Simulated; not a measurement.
## GdSi2Rh2: which magnetic order is lowest

Does GdSi2Rh2 prefer parallel or opposed moments?

Calculated with an electronic-structure code; PBEsol with U = 6 eV on Gd f; plane-wave spin-polarised DFT, collinear, default PAW files, self-consistent single point.

Report form: the programs' logs are mostly left out.

## Step 1: Starting point

It takes space group I4/mmm (No. 139, tetragonal). Conventional cell: a = 4.054 Å, b = 4.054 Å, c = 10.013 Å, α = 90.00°, β = 90.00°, γ = 90.00°. Nearest to Gd lie 10 Si at 3.12 to 3.77 Å and 8 Rh at 3.22 Å. Nearest to Si lie 4 Rh at 2.39 Å and 1 Si at 2.47 Å and 5 Gd at 3.12 to 3.77 Å. Nearest to Rh lie 4 Si at 2.39 Å and 4 Rh at 2.87 Å and 4 Gd at 3.22 Å. Farther neighbours are not listed.

Coordinates:

```cif
data_structure
_symmetry_space_group_name_H-M 'I4/mmm'
_symmetry_Int_Tables_number 139
_cell_length_a 4.0542
_cell_length_b 4.0542
_cell_length_c 10.0127
_cell_angle_alpha 90.000
_cell_angle_beta 90.000
_cell_angle_gamma 90.000
_cell_volume 164.58
loop_
_atom_site_label
_atom_site_type_symbol
_atom_site_symmetry_multiplicity
_atom_site_Wyckoff_symbol
_atom_site_fract_x
_atom_site_fract_y
_atom_site_fract_z
_atom_site_occupancy
Gd1 Gd 2 a 0.00000 0.00000 0.00000 1
Si1 Si 4 e 0.50000 0.50000 0.12313 1
Rh1 Rh 4 d 0.00000 0.50000 0.25000 1
```

## Step 2: Start 1: ferro +

A self-consistent run from these starting moments shows which magnetic state they lead to.

All moments start parallel, the simplest order.

Contents of input.yaml:

```yaml
crystal:
  lattice:
    - [-2.02712119, 2.02712119, 5.00636848]
    - [2.02712119, -2.02712119, 5.00636848]
    - [2.02712119, 2.02712119, -5.00636848]
  atoms:
    - { symbol: Gd, position: [0.0, 0.0, 0.0], spin: 7.0 }
    - { symbol: Si, position: [0.62313372, 0.62313372, 0.0] }
    - { symbol: Si, position: [0.37686628, 0.37686628, 0.0] }
    - { symbol: Rh, position: [0.75, 0.25, 0.5] }
    - { symbol: Rh, position: [0.25, 0.75, 0.5] }
magnetization:
  spin_polarized: true
kpoints:
  mp_grid: { grid: [14, 14, 14] }
hamiltonian:
  xc: pbesol
  hubbard: { sites: [{ species: Gd, l: f, u_eff: 6.0 }] }
scf:
  occupations: { method: fermi_dirac, width: 0.05 }
checkpoint:
  write: ground.run
  compress: false
  write_wavefunctions: false
  write_every: 100000
```

The run is started by

```
dft run input.yaml --threads 4 --pin off --max-ram 8192MiB --backend cpu --events-out ev --progress --plain --runs-dir out
```

Wall time 45 s (4 threads of Arm Neoverse V1, shared host); peak memory 1.6 GiB; 2.8 min of CPU time.

Site moment by atom:

| atom | site moment (μB) |
| --- | --- |
| Gd1 | 7.09 |
| Si2 | 0.00 |
| Si3 | 0.00 |
| Rh4 | 0.01 |
| Rh5 | 0.01 |

The run ends ferromagnetic, with moments up to 7.09 μB.

## Step 3: Order 2, typed as antiferro q=(0,0,1/2) +−

Wavevectors q are in fractions of the reciprocal vectors of the first cell as typed.

Now an order with opposed moments, at the same cutoff and smearing.

This order needs a doubled cell of 10 atoms.

input.yaml, the sections that differ from step 2:

```yaml
crystal:
  lattice:
    - [-2.02712119, 2.02712119, 5.00636848]
    - [2.02712119, -2.02712119, 5.00636848]
    - [4.05424238, 4.05424238, -10.01273696]
  atoms:
    - { symbol: Gd, position: [0.0, 0.0, 0.0], spin: 7.0 }
    - { symbol: Gd, position: [0.0, 0.0, 0.5], spin: -7.0 }
    - { symbol: Si, position: [0.62313372, 0.62313372, 0.0] }
    - { symbol: Si, position: [0.62313372, 0.62313372, 0.5] }
    - { symbol: Si, position: [0.37686628, 0.37686628, 0.0] }
    - { symbol: Si, position: [0.37686628, 0.37686628, 0.5] }
    - { symbol: Rh, position: [0.75, 0.25, 0.25] }
    - { symbol: Rh, position: [0.75, 0.25, 0.75] }
    - { symbol: Rh, position: [0.25, 0.75, 0.25] }
    - { symbol: Rh, position: [0.25, 0.75, 0.75] }
kpoints:
  mp_grid: { grid: [14, 14, 7] }
output:
  write_density: true
  write_potential: true
  elf: true
  volumetric_format: npy
# magnetization, hamiltonian, scf, checkpoint: as in step 2
```

Elapsed: 2.3 min, on 4 threads; peak memory 4.4 GiB; 8.7 min of CPU time.

Site moment by atom:

| atom | site moment (μB) |
| --- | --- |
| Gd1 | 7.11 |
| Gd2 | -7.11 |
| Si3 | 0.00 |
| Si4 | 0.00 |
| Si5 | 0.00 |
| Si6 | 0.00 |
| Rh7 | 0.00 |
| Rh8 | 0.00 |
| Rh9 | 0.00 |
| Rh10 | 0.00 |

The run ends antiferromagnetic, with moments up to 7.11 μB, 1.26 meV an atom below the first run in free energy.

## Step 4: Start 3: antiferro q=(1/2,1/2,1/2) +−

The cell is doubled to 10 atoms to hold this order.

This run holds the same structure in another cell (a 5.769 → 11.538 Å, b 5.769 → 10.013 Å, c 11.538 → 4.054 Å, α 138.9 → 90.0°, β 138.9 → 69.4°, γ 59.6 → 29.8°).

input.yaml, the sections that differ from step 3:

```yaml
crystal:
  lattice:
    - [-4.05424238, 4.05424238, 10.01273696]
    - [0.0, 0.0, 10.01273696]
    - [0.0, 4.05424238, 0.0]
  atoms:
    - { symbol: Gd, position: [0.0, 0.0, 0.0], spin: 7.0 }
    - { symbol: Gd, position: [0.5, 0.0, 0.0], spin: -7.0 }
    - { symbol: Si, position: [0.0, 0.62313372, 0.0] }
    - { symbol: Si, position: [0.5, 0.62313372, 0.0] }
    - { symbol: Si, position: [0.0, 0.37686628, 0.0] }
    - { symbol: Si, position: [0.5, 0.37686628, 0.0] }
    - { symbol: Rh, position: [0.0, 0.25, 0.5] }
    - { symbol: Rh, position: [0.5, 0.25, 0.5] }
    - { symbol: Rh, position: [0.5, 0.75, 0.5] }
    - { symbol: Rh, position: [0.0, 0.75, 0.5] }
kpoints:
  mp_grid: { grid: [7, 14, 14] }
# magnetization, hamiltonian, scf, checkpoint: as in step 3
# output: removed
```

The job ended after 73 s (4 threads; peak memory 3 GiB; 4.7 min of CPU time).

Site moment by atom:

```csv
atom,site moment (μB)
Gd1,7.12
Gd2,-7.12
Si3,0.00
Si4,0.00
Si5,0.00
Si6,0.00
Rh7,0.00
Rh8,0.00
Rh9,0.00
Rh10,0.00
```

The run ends antiferromagnetic, with moments up to 7.12 μB, 2.25 meV an atom below the first run in free energy.

## Step 5: Order 4, typed as antiferro q=(0,1/2,0) +−

The cell is doubled to 10 atoms to hold this order.

This run holds the same structure in another cell (a 11.538 → 5.769 Å, b 10.013 → 11.538 Å, c 4.054 → 5.769 Å, α 90.0 → 138.9°, β 69.4 → 138.9°, γ 29.8 → 59.6°).

input.yaml, the sections that differ from step 4:

```yaml
crystal:
  lattice:
    - [-2.02712119, 2.02712119, 5.00636848]
    - [4.05424238, -4.05424238, 10.01273696]
    - [2.02712119, 2.02712119, -5.00636848]
  atoms:
    - { symbol: Gd, position: [0.0, 0.0, 0.0], spin: 7.0 }
    - { symbol: Gd, position: [0.0, 0.5, 0.0], spin: -7.0 }
    - { symbol: Si, position: [0.62313372, 0.31156686, 0.0] }
    - { symbol: Si, position: [0.62313372, 0.81156686, 0.0] }
    - { symbol: Si, position: [0.37686628, 0.18843314, 0.0] }
    - { symbol: Si, position: [0.37686628, 0.68843314, 0.0] }
    - { symbol: Rh, position: [0.75, 0.125, 0.5] }
    - { symbol: Rh, position: [0.75, 0.625, 0.5] }
    - { symbol: Rh, position: [0.25, 0.375, 0.5] }
    - { symbol: Rh, position: [0.25, 0.875, 0.5] }
kpoints:
  mp_grid: { grid: [14, 7, 14] }
# magnetization, hamiltonian, scf, checkpoint: as in step 4
```

Elapsed: 3.1 min, on 4 threads; peak memory 6 GiB; 12 min of CPU time.

The run ends antiferromagnetic, with moments up to 7.08 μB, 0.369 meV an atom above the first run in free energy.

## Step 6: Energies of the orders

Lowest of the starts tried; no proof of the ground state. Ranking, by row:

| typed order | final state | order kept | energy over the lowest (meV an atom) | energy (meV a magnetic atom) | largest moment (μB) | net moment (μB a cell) | atoms |
| --- | --- | --- | --- | --- | --- | --- | --- |
| antiferro q=(1/2,1/2,1/2) +- | antiferromagnetic | yes | 0 | 0 | 7.117 | 0 | 10 |
| antiferro q=(0,0,1/2) +- | antiferromagnetic | yes | 0.992 | 4.96 | 7.106 | 0 | 10 |
| ferro + | ferromagnetic | yes | 2.254 | 11.27 | 7.09 | 7.233 | 5 |
| antiferro q=(0,1/2,0) +- | antiferromagnetic | yes | 2.623 | 13.12 | 7.081 | 0 | 10 |

## Step 7: Summary of results

- lowest state found: antiferromagnetic (typed antiferro q=(1/2,1/2,1/2) +−)
- largest site moment in that state: 7.12 μB
- net moment a cell in that state: 0 μB
- next state: antiferromagnetic, 4.96 meV a magnetic atom higher

What this shows: Of the runs that finished, the antiferromagnetic state from the start «antiferro q=(1/2,1/2,1/2) +−» lies lowest, with moments up to 7.12 μB, 5.0 meV a magnetic atom below the next, another antiferromagnetic state. The moments on Gd change by no more than 1 % between the orders, so they keep their size.

What this leaves open: Only free energies at a smearing of 0.05 eV are compared; with states at the Fermi level the differences shift at zero width. Only 4 distinct collinear end states were compared; further patterns, canted and longer-period orders are not in the ranking. The cell is a computed entry of a database, at its computed volume; whether it is the phase that this substance takes at low temperature was not checked, so the results belong to this structure alone. The 4f shell is half filled, so it carries no orbital moment to first order.

[Logs and program files are shortened in this print: banners, set-up blocks, solver, clock and traceback lines can be left out without a mark of their own.]

[Logs are printed without paths, hosts, clocks, repeated set-up lines and the standing remarks that a program may print on its own settings, such as how far it seeks lower states.]

[Hosts, paths, dates, database ids (printed as entryN), source tags and the programs' standing remarks are cut or masked in the printed files.]

[Where a cell is said to come from a database of computed structures, the database is the Materials Project.]
